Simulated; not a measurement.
# TeWSe (model structure) sheet: optical absorption, part 2 of 2

Aim: how much light one layer of TeWSe (model structure) absorbs, and at which energies. The cell was made here by substitution or stacking, whether or not such a phase is known.

DFT, PBE, plane-wave PAW, default files, scalar-relativistic, independent-particle optical response without local fields.

So far: The structure; Relaxation.

### Step 3. Ground state and bands

The self-consistent density comes first; it also tells whether there is a gap, which decides the occupations and the need for a Drude term.

This step: DFT, PBE, plane-wave PAW, default files, scalar-relativistic, ground state.

File input.yaml:

```yaml
crystal:
  lattice:
    - [3.4373363471, 2.9e-09, 0.0]
    - [-1.7186681761, 2.9768205965, 0.0]
    - [0.0, 0.0, 30.7078389945]
  atoms:
    - { symbol: W, position: [0.6666666667, 0.3333333333, 0.3216197213] }
    - { symbol: Te, position: [0.0, 0.0, 0.2606399228] }
    - { symbol: Se, position: [0.0, 0.0, 0.3744947656] }
  periodic: [true, true, false]
kpoints:
  mp_grid: { grid: [8, 8, 1] }
  band_path:
    path:
      - [0.0, 0.0, 0.0]
      - [0.5, 0.0, 0.0]
      - [0.33333333, 0.33333333, 0.0]
      - [0.0, 0.0, 0.0]
    npoints: 20
scf:
  occupations: { method: fermi_dirac, width: 0.05 }
  n_extra_bands: 7
hamiltonian:
  xc: pbe
  pseudopotentials: { kind: paw }
output:
  forces: true
  stress: true
  populations: true
  write_bands: true
  write_density: true
  write_potential: true
  elf: true
  volumetric_format: npy
```

Command:

```bash
$ dft run input.yaml --threads 4 --pin off --max-ram 8192MiB --backend cpu --events-out ev --progress --plain --runs-dir out
```

Numbers of over 12 decimals in the logs are rounded to 6 here.

The program printed:

```text
[...]
Crystal: 3 atoms, lattice volume = 314.213 Å³
Basis set: ecut = 420 eV, 6091 PW (Γ), exchange–correlation on 48×48×432 points (8 copies of the dense FFT grid, shifted against one another)
Bands: 30, of which v1, the nominal top of the filled ones, is band 23 counted from 1 (22 counted from 0)
Symmetry: 6 space group operations
[...]
k-points: 10 of 64 (time reversal used)
[...]
SCF iter   1: F=—  HF=-22834.700508 eV  |F-HF|=—  |Δ(HF+E_count)|=         —  Δρ=2.25e-3  dr2=4.97e-2  ethr=1.77e-3  ⟨swp⟩=15.6  Hψ=2242  notcnv=0
[...]
SCF iter   8: F=-22834.706123 eV  HF=-22834.706123 eV  |F-HF|=1.79e-7  |Δ(HF+E_count)|=   9.18e-7  Δρ=3.54e-6  dr2=5.47e-8  ethr=2.17e-10  ⟨swp⟩=28.9  Hψ=3294  notcnv=0
SCF 1 converged in 8 iterations: F = -22834.706123 eV  dr2 = 5.47e-8
[...]
NSCF: frozen V_eff on 61 k-points
WARN: The input density's exchange-correlation potential varies sharply where the density is thin. Do not read a vacuum level from v_tot or v_xc, or from such a field of the output density. On a cell that repeats whose density bears no net charge and no dipole along the vacuum's axis use v_es (v_loc + v_h of the components); under efield.dipole_correction with no amplitude use v_es + v_field, which holds any external [...]
SCF converged after 8 iterations
Free energy (F): -22834.706123 eV
[...]
Internal energy: -22834.706123 eV  (E = F + TS)
E sigma→0 (E₀):  -22834.706123 eV
Entropy (-TS):   -0.000000 eV (-0.000 meV/atom)
Fermi energy:    -4.243371 eV
[...]
--- Forces (eV/Å), atoms counted from 1 ---
  atom   1  W      0.00000000     0.00000000     0.00004865
  atom   2  Te    -0.00000000    -0.00000000     0.00029494
  atom   3  Se    -0.00000000     0.00000000    -0.00032966
  max |Σ_I F_I| component: 1.39e-5 eV/Å
--- 2D stress c σ (N/m, compression-positive) ---
       -0.002442       0.000000       0.000000
       -0.000000      -0.002442       0.000000
        0.000000       0.000000       0.000000
  P = ½ c Tr σ = -0.0024 N/m
--- Band table (eV; the first three rows and the last of 10) ---
  k-point 0: bands = [... 19 lower, -7.1233, -5.7836, -5.7836, -5.1173, -2.1063, -2.1063, -1.3547, -1.3547, ... 3 higher]
  k-point 1: bands = [... 19 lower, -7.0156, -6.0330, -6.0176, -5.1828, -2.5664, -2.2937, -2.0988, -1.4356, ... 3 higher]
  k-point 2: bands = [... 19 lower, -7.1079, -6.5220, -6.0524, -5.6732, -3.1963, -2.5769, -2.2506, -1.0915, ... 3 higher]
  k-point 9: bands = [... 19 lower, -8.2364, -8.0937, -6.9025, -5.0442, -3.3930, -2.4210, -1.9096, -0.6615, ... 3 higher]
  the weakly bound empty levels are not read free of the cell's end (no_gap_told)
--- Löwdin populations: 3 sites ---
  site symbol       q [e]
     0      W     13.7285
     1     Te     15.9355
     2     Se     16.1075
  spilling = 0.004969 (of n_electrons = 46.000000)
```

The job ended after 8.6 s (4 threads of Intel Xeon Platinum 8259CL at 2.50GHz (Skylake/Cascade Lake), shared host; peak memory 0.84 GiB).

Read-outs, printed or worked out from the files:

```
free energy                  : -22834.7061 eV
Fermi energy                 : -4.243 eV
gap by band count            : 1.651 eV
electrons                    : 46
symmetry operations          : 6
gap on the path              : 1.350 eV
least direct gap on the path : 1.350 eV
```

There is a gap, 1.35 eV on the path, so no carriers' term is needed.

The electronic bands at the labelled points (eV, zero at the Fermi level; v1 is the highest filled band, c1 the lowest empty one):

```tsv
point	v4	v3	v2	v1	c1	c2	c3	c4
Γ	-2.88	-1.54	-1.54	-0.87	2.14	2.14	2.89	2.89
halfway	-2.87	-2.28	-1.81	-1.43	1.05	1.67	1.99	3.15
M	-3.40	-2.62	-1.56	-1.30	1.39	1.60	2.48	3.38
halfway	-3.73	-3.19	-2.60	-0.94	1.16	1.88	2.33	3.06
K	-4.09	-3.88	-2.71	-0.69	0.66	1.74	2.50	3.96
halfway	-3.56	-2.46	-1.98	-1.19	0.81	1.52	1.79	3.23
Γ	-2.88	-1.54	-1.54	-0.87	2.14	2.14	2.89	2.89
```

Valence density in the ca plane at fractional y = 1.000, with atoms of Te and Se within 0.2 Å of it. It is the smooth field of the valence electrons, not physical close to the nuclei.

Values in units of 1e0 e/Å³, 5 rows by 16 columns, each cell a mean:
```
0.0 0.0 0.0 0.0 0.7 6.4 0.8 0.3 4.2 5.2 0.1 0.0 0.0 0.0 0.0 0.0
0.0 0.0 0.0 0.0 0.2 0.5 0.3 0.4 0.4 0.3 0.0 0.0 0.0 0.0 0.0 0.0
0.0 0.0 0.0 0.0 0.1 0.2 0.3 0.5 0.2 0.1 0.0 0.0 0.0 0.0 0.0 0.0
0.0 0.0 0.0 0.0 0.2 1.0 0.4 0.3 0.6 0.6 0.1 0.0 0.0 0.0 0.0 0.0
0.0 0.0 0.0 0.0 0.9 9.5 1.1 0.3 7.4 9.2 0.2 0.0 0.0 0.0 0.0 0.0
```
Atoms in or near the plane, at fractional coordinates: Te at (0.26, 0.00), Se at (0.37, 0.00).

Electrostatic potential energy in the ca plane at fractional y = 1.000, with atoms of Te and Se within 0.2 Å of it. With pseudopotentials it is smooth inside the atoms' cores, unlike the true potential.

Ten even steps from '0' (-23 eV) to '9' (0 eV), each cell a mean:
```
99999999999724997057871143048999999999999999
99999999999850340267774000179999999999999999
99999999999875224666566655789999999999999999
99999999999988777753246788999999999999999999
99999999999998888753136889999999999999999999
99999999999987656764456777899999999999999999
99999999999862001466666311489999999999999999
99999999999732894167872011058999999999999999
99999999999715999058870254138999999999999999
```
Atoms in or near the plane, at fractional coordinates: Te at (0.26, 0.00), Se at (0.37, 0.00).

### Step 4. Spectrum

With the density converged, the vertical transitions are summed over the zone.

This step: DFT, PBE, plane-wave PAW, default files, scalar-relativistic, independent-particle optical response without local fields.

input.yaml, the sections that differ from step 3:

```yaml
kpoints:
  mp_grid: { grid: [8, 8, 1] }
scf:
  occupations: { method: fixed }
output:
  optics:
    e_range: [0, 15]
    de: 0.05
    sigma: 0.15
    nscf_kmesh: { grid: [21, 21, 1] }
    bands: { spectra_wanted_up_to: 15 }
# crystal, hamiltonian: as in step 3
```

The program printed:

```text
[...]
Crystal: 3 atoms, lattice volume = 314.213 Å³
Basis set: ecut = 420 eV, 6091 PW (Γ)
Bands: 28, of which v1, the nominal top of the filled ones, is band 23 counted from 1 (22 counted from 0)
Symmetry: 6 space group operations
[...]
k-points: 10 of 64 (time reversal used)
[...]
SCF iter   1: F=—  HF=-22834.700951 eV  |F-HF|=—  |Δ(HF+E_count)|=         —  Δρ=2.26e-3  dr2=5.00e-2  ethr=1.77e-3  ⟨swp⟩=7.4  Hψ=1329  notcnv=0  defer=27
[...]
SCF iter  13: F=-22834.706124 eV  HF=-22834.706124 eV  |F-HF|=1.06e-10  |Δ(HF+E_count)|=  5.46e-11  Δρ=1.42e-8  dr2=7.00e-13  ethr=1.00e-12  ⟨swp⟩=19.1  Hψ=1785  notcnv=0
SCF 1 converged in 13 iterations: F = -22834.706124 eV  dr2 = 7.00e-13
[...]
output.optics: what the bands over the 84 summed would add to eps1, eps2 and the energy-loss function is held between a lower and an upper bound (7 Lanczos steps). eps1, eps2 and their loss function (loss_summed_bands) are given on every row as the summed bands alone make them. Along an axis, on a row where the two bounds hold the loss function to about 1 % of the greater of itself and 0.5 % of |1/eps|, its cell (loss_completed) is given, with the completed eps1 and eps2 that it is formed of (a cell that is left empty reads nan in the table and null in the record). The two bounds hold it so along every axis on all 301 rows up to 15.000 eV. [rest of the remark cut]
SCF converged after 13 iterations
Free energy (F): -22834.706124 eV
[...]
Internal energy: -22834.706124 eV  (E = F + TS)
E sigma→0 (E₀):  -22834.706124 eV
Fermi energy:    -5.043883 eV
[...]
--- Band table (eV; the first three rows and the last of 10) ---
  k-point 0: bands = [... 19 lower, -7.1231, -5.7833, -5.7833, -5.1170, -2.1060 (-2.1060°), -2.1060 (-2.1060°), -1.3543, -1.3543, ... 1 higher]
  k-point 1: bands = [... 19 lower, -7.0154, -6.0327, -6.0173, -5.1825, -2.5660, -2.2933, -2.0985, -1.4353, ... 1 higher]
  k-point 2: bands = [... 19 lower, -7.1076, -6.5216, -6.0521, -5.6729, -3.1959, -2.5766, -2.2503, -1.0912, ... 1 higher]
  k-point 9: bands = [... 19 lower, -8.2361, -8.0934, -6.9022, -5.0439, -3.3927, -2.4208, -1.9094, -0.6612, ... 1 higher]
  ° read free of the cell's end (the report's vacuum.weakly_bound_levels)
```

Elapsed: 86 s, on 4 threads; peak memory 1.7 GiB.

This step gave:

```
static polarisability along x                         : 9.006 Å
onset (0.5 % absorbance, or the direct gap if higher) : 1.350 eV
strongest absorbance peak                             : 3.756 eV
peak absorbance                                       : 21.45 %
least direct gap on the mesh                          : 1.350 eV
bands summed                                          : 84
spectra valid up to                                   : 22.52 eV
program's estimate of the k-sum error in Im epsilon   : 0.96 %
electrons in the f-sum                                : 26.51
```

The absorbance of the free sheet, E ∥ x or y has structure finer than the step of the table below, so its rows give means over 0.5 eV, whole bins alone (the curve runs from 0 to 15 eV). Peaks (eV: height): 2.15: 13.9, 3.05: 20.6, 3.75: 21.4, 4.50: 19.5, 5.65: 18.7, 9.15: 14.4.

Table of absorbance of the free sheet, E ∥ x or y by photon energy; means over each step:

```tsv
photon energy (eV)	absorbance of the free sheet, E ∥ x or y (%)
0.5	0
1.0	0.0905
1.5	3.38
2.0	9.99
2.5	12.3
3.0	18.5
3.5	19.5
4.0	17.4
4.5	18.1
5.0	16.0
5.5	16.3
6.0	16.4
6.5	8.80
7.0	10.4
7.5	9.43
8.0	10.7
8.5	12.0
9.0	13.3
9.5	13.2
10.0	12.4
10.5	11.1
11.0	9.50
11.5	9.16
12.0	7.94
12.5	7.11
13.0	7.53
13.5	6.12
14.0	5.62
14.5	5.86
```

Im polarisability per area, E ∥ x or y against photon energy; read off at these points:

photon energy (eV), Im polarisability per area, E ∥ x or y (Å) and a bar:
```
    0.750        0.0 
    1.000        0.0 
    1.250        1.0 ##
    1.500        4.3 ##########
    1.750        4.3 #########
    2.000        9.5 #####################
    2.150       11.9 ##########################
    2.250       10.9 ########################
    2.500        7.8 #################
    2.750       10.2 ######################
    3.000       13.5 ##############################
    3.050       13.7 ##############################
    3.250       10.2 ######################
    3.500       11.5 #########################
    3.600       11.8 ##########################
    3.750       11.7 ##########################
    4.000        8.1 ##################
    4.250        6.4 ##############
    4.500        8.6 ###################
    4.750        7.6 #################
    5.000        5.8 #############
    5.250        5.0 ###########
    5.500        5.6 ############
    5.650        6.5 ##############
    5.750        6.1 #############
    6.000        6.0 #############
    6.250        2.8 ######
    6.500        2.2 #####
    6.750        2.5 ######
    7.000        2.6 ######
    7.250        2.7 ######
    7.500        2.0 ####
    7.750        2.2 #####
    8.000        2.3 #####
    8.250        2.6 ######
    8.500        2.5 ######
    8.750        2.4 #####
    9.000        2.7 ######
    9.250        2.8 ######
    9.500        2.5 #####
    9.750        2.4 #####
   10.000        2.3 #####
   10.250        2.0 ####
   10.500        1.9 ####
   10.750        1.6 ####
   11.000        1.5 ###
   11.250        1.4 ###
   11.500        1.4 ###
   11.750        1.3 ###
   12.000        1.1 ###
   12.250        1.0 ##
   12.500        0.9 ##
   12.750        1.0 ##
   13.000        1.0 ##
   13.250        0.8 ##
   13.500        0.8 ##
   13.750        0.7 ##
   14.000        0.6 #
   14.250        0.7 ##
   14.500        0.7 ##
   14.750        0.6 #
   15.000        0.6 #
```

Table of Re polarisability per area, E ∥ x or y by photon energy:

```tsv
photon energy (eV)	Re polarisability per area, E ∥ x or y (Å)
0.0	9.01
0.5	9.33
1.0	10.8
1.5	12.6
2.0	14.3
2.5	7.23
3.0	6.12
3.5	3.23
4.0	-2.30
4.5	-0.209
5.0	-2.38
5.5	-0.493
6.0	-3.18
6.5	-2.10
7.0	-1.42
7.5	-1.32
8.0	-0.697
8.5	-0.950
9.0	-0.710
9.5	-1.45
10.0	-1.51
10.5	-1.69
11.0	-1.52
11.5	-1.48
12.0	-1.50
12.5	-1.29
13.0	-1.28
13.5	-1.25
14.0	-1.10
14.5	-1.07
15.0	-1.07
```

### Step 5. Static response with local fields

A static field by perturbation theory: the induced potential is included, and the Born charges come with it.

This step: DFT, PBE, plane-wave PAW, default files, scalar-relativistic, static field response by perturbation theory with local fields.

Edit input.yaml of step 4 so:

```diff
@@ -17,8 +17,2 @@
   pseudopotentials: { kind: paw }
-output:
-  optics:
-    e_range: [0, 15]
-    de: 0.05
-    sigma: 0.15
-    nscf_kmesh: { grid: [21, 21, 1] }
-    bands: { spectra_wanted_up_to: 15 }
+dielectric: {}
```

The program printed:

```text
[...]
Crystal: 3 atoms, lattice volume = 314.213 Å³
Basis set: ecut = 420 eV, 6091 PW (Γ), exchange–correlation on 48×48×432 points (8 copies of the dense FFT grid, shifted against one another)
Bands: 28, of which v1, the nominal top of the filled ones, is band 23 counted from 1 (22 counted from 0)
Symmetry: 6 space group operations
k-points: 21 of 64 (irreducible under 2 space group operations, time reversal used)
[...]
SCF iter   1: F=—  HF=-22834.701341 eV  |F-HF|=—  |Δ(HF+E_count)|=         —  Δρ=2.26e-3  dr2=5.01e-2  ethr=1.77e-3  ⟨swp⟩=7.3  Hψ=2790  notcnv=0  defer=58
[...]
SCF iter  11: F=-22834.706123 eV  HF=-22834.706123 eV  |F-HF|=7.39e-10  |Δ(HF+E_count)|=  1.49e-10  Δρ=9.13e-8  dr2=2.31e-11  ethr=1.00e-12  ⟨swp⟩=20.4  Hψ=3876  notcnv=0
SCF 1 converged in 11 iterations: F = -22834.706123 eV  dr2 = 2.31e-11
[...]
DFPT response loops at Γ: preconditioner auto → none (the input reference at scf.mixing.eps_inf says where Resta's filter doesn't serve); β = 0.50; Broyden in place of MSR1
── the response to a field inside a basis, on 10×10×1 k-points: an SCF that follows is theirs, and a resumed run solves both again ──
Bands: 24, of which v1, the nominal top of the filled ones, is band 23 counted from 1 (22 counted from 0)
k-points: 30
[...]
Eigensolver: Dense (30 Hₖ)
SCF iter   1: F=—  HF=-22834.693411 eV  |F-HF|=—  |Δ(HF+E_count)|=         —  Δρ=7.66e-5  dr2=3.83e-6  ethr=1.00e-1
[...]
SCF iter   4: F=-22834.693419 eV  HF=-22834.693419 eV  |F-HF|=1.18e-8  |Δ(HF+E_count)|=   2.97e-7  Δρ=3.78e-6  dr2=5.28e-8  ethr=3.08e-9
SCF 1 converged in 4 iterations: F = -22834.693419 eV  dr2 = 5.28e-8
[...]
SCF converged after 11 iterations
Free energy (F): -22834.706123 eV
[...]
Internal energy: -22834.706123 eV  (E = F + TS)
E sigma→0 (E₀):  -22834.706123 eV
Fermi energy:    -5.043998 eV
[...]
--- Band table (eV; the first three rows and the last of 21) ---
  k-point 0: bands = [... 19 lower, -7.1232, -5.7834, -5.7834, -5.1171, -2.1061 (-2.1061°), -2.1061 (-2.1061°), -1.3545, -1.3545, ... 1 higher]
  k-point 1: bands = [... 19 lower, -7.0155, -6.0328, -6.0174, -5.1827, -2.5662, -2.2935, -2.0986, -1.4354, ... 1 higher]
  k-point 2: bands = [... 19 lower, -7.1077, -6.5217, -6.0522, -5.6730, -3.1961, -2.5767, -2.2504, -1.0914, ... 1 higher]
  k-point 20: bands = [... 19 lower, -8.1250, -7.9179, -6.6391, -5.3111, -3.1808, -2.6216, -2.1820, -0.7830, ... 1 higher]
  ° read free of the cell's end (the report's vacuum.weakly_bound_levels)
--- Dielectric response (ions clamped): 3 representative field directions + reference, inside a basis on a mesh of 100 k-points (Σ response iterations 21) ---
  ε∞ (high-frequency dielectric tensor):
        4.529673     0.000000     0.000000
        0.000000     4.529673     0.000000
        0.000000     0.000000     1.193255
  α∞ (the layer's polarisability for a field applied outside it; Å, Gaussian; ε∞ is over the cell's 30.708 Å):
        8.625292     0.000000     0.000000
        0.000000     8.625292     0.000000
        0.000000     0.000000     0.472248
  Born effective charges Z* (e; rows j = field, columns β = displacement):
    site 0:
        -1.89643   -0.00000   -0.00000
        -0.00000   -1.89643   -0.00000
        -0.00000   -0.00000   -0.10361
    site 1:
         1.39104    0.00000    0.00000
         0.00000    1.39104    0.00000
         0.00000    0.00000    0.06142
    site 2:
         0.50538    0.00000    0.00000
        -0.00000    0.50538    0.00000
         0.00000    0.00000    0.04218
  Z* charge neutrality: 1.695e-3 e pre-enforcement
  solved inside a basis spanned on kpoints, on 10×10×1 k-points transformed towards the longest dipole: ε∞ is read to err by 1.3e-2, Z* by 1.8e-2 e (field_mesh: kpoints solves on kpoints); Z* is corrected for what the basis lacks
```

The job ended after 56 s (4 threads; peak memory 1.5 GiB; 3.3 min of CPU time).

This step gave:

- static polarisability along x: 8.625 Å

Polarisability per area with local fields (Å):

```
8.63 0.00 0.00
0.00 8.63 0.00
0.00 0.00 0.47
```

Diagonal elements. Born, by row:

```tsv
atom	Z*xx (e)	Z*yy (e)	Z*zz (e)
W1	-1.896	-1.896	-0.104
Te2	1.391	1.391	0.061
Se3	0.505	0.505	0.042
```

The principal values of the polarisability per area with local fields are 0.47, 8.63 and 8.63 Å.

### Step 6. What came out

```json
{
  "gap on the path": "1.35 eV",
  "least direct gap on the path": "1.35 eV",
  "static polarisability along x": "9.01 Å",
  "onset (0.5 % absorbance, or the direct gap if higher)": "1.35 eV",
  "strongest absorbance peak": "3.76 eV",
  "peak absorbance": "21.4 %",
  "static polarisability along x (static response with local fields)": "8.63 Å"
}
```

**Reading.** At this level (PBE, independent particles) the TeWSe sheet has a static in-plane polarisability of 9.01 Å (8.63 Å with local fields) and absorbs 13.4 % of green light at normal incidence. The gap on the path is direct, 1.35 eV. Lines 0.15 eV wide carry a tail of absorption under the direct gap, past the threshold already at 1.22 eV. In the base run the highest peak of the absorbance is 21.4 % of normally incident light, at 3.76 eV (E ∥ x, up to 15 eV). With local fields and the functional's kernel the static response is 8.63 against 9.01 for independent particles (-4 %). In the base spectrum excitons and phonon-assisted transitions are missing, and so are local fields; PBE gaps are as a rule too small, which pulls the onset down and the polarisability up. In the base run ε includes the program's bounded estimate of what the bands above those summed add. Spin-orbit coupling is left out although heavy atoms are present. In the base run the cell is 30.7 Å high, and the in-plane polarisability is (ε − 1) times that height over 4π; a run in another cell uses its own height.

[Logs are printed without paths, hosts, clocks, repeated set-up lines and the standing remarks that a program may print on its own settings, such as how far it seeks lower states.]

[Hosts, paths, dates, database ids (printed as entryN), source tags and the programs' standing remarks are cut or masked in the printed files.]
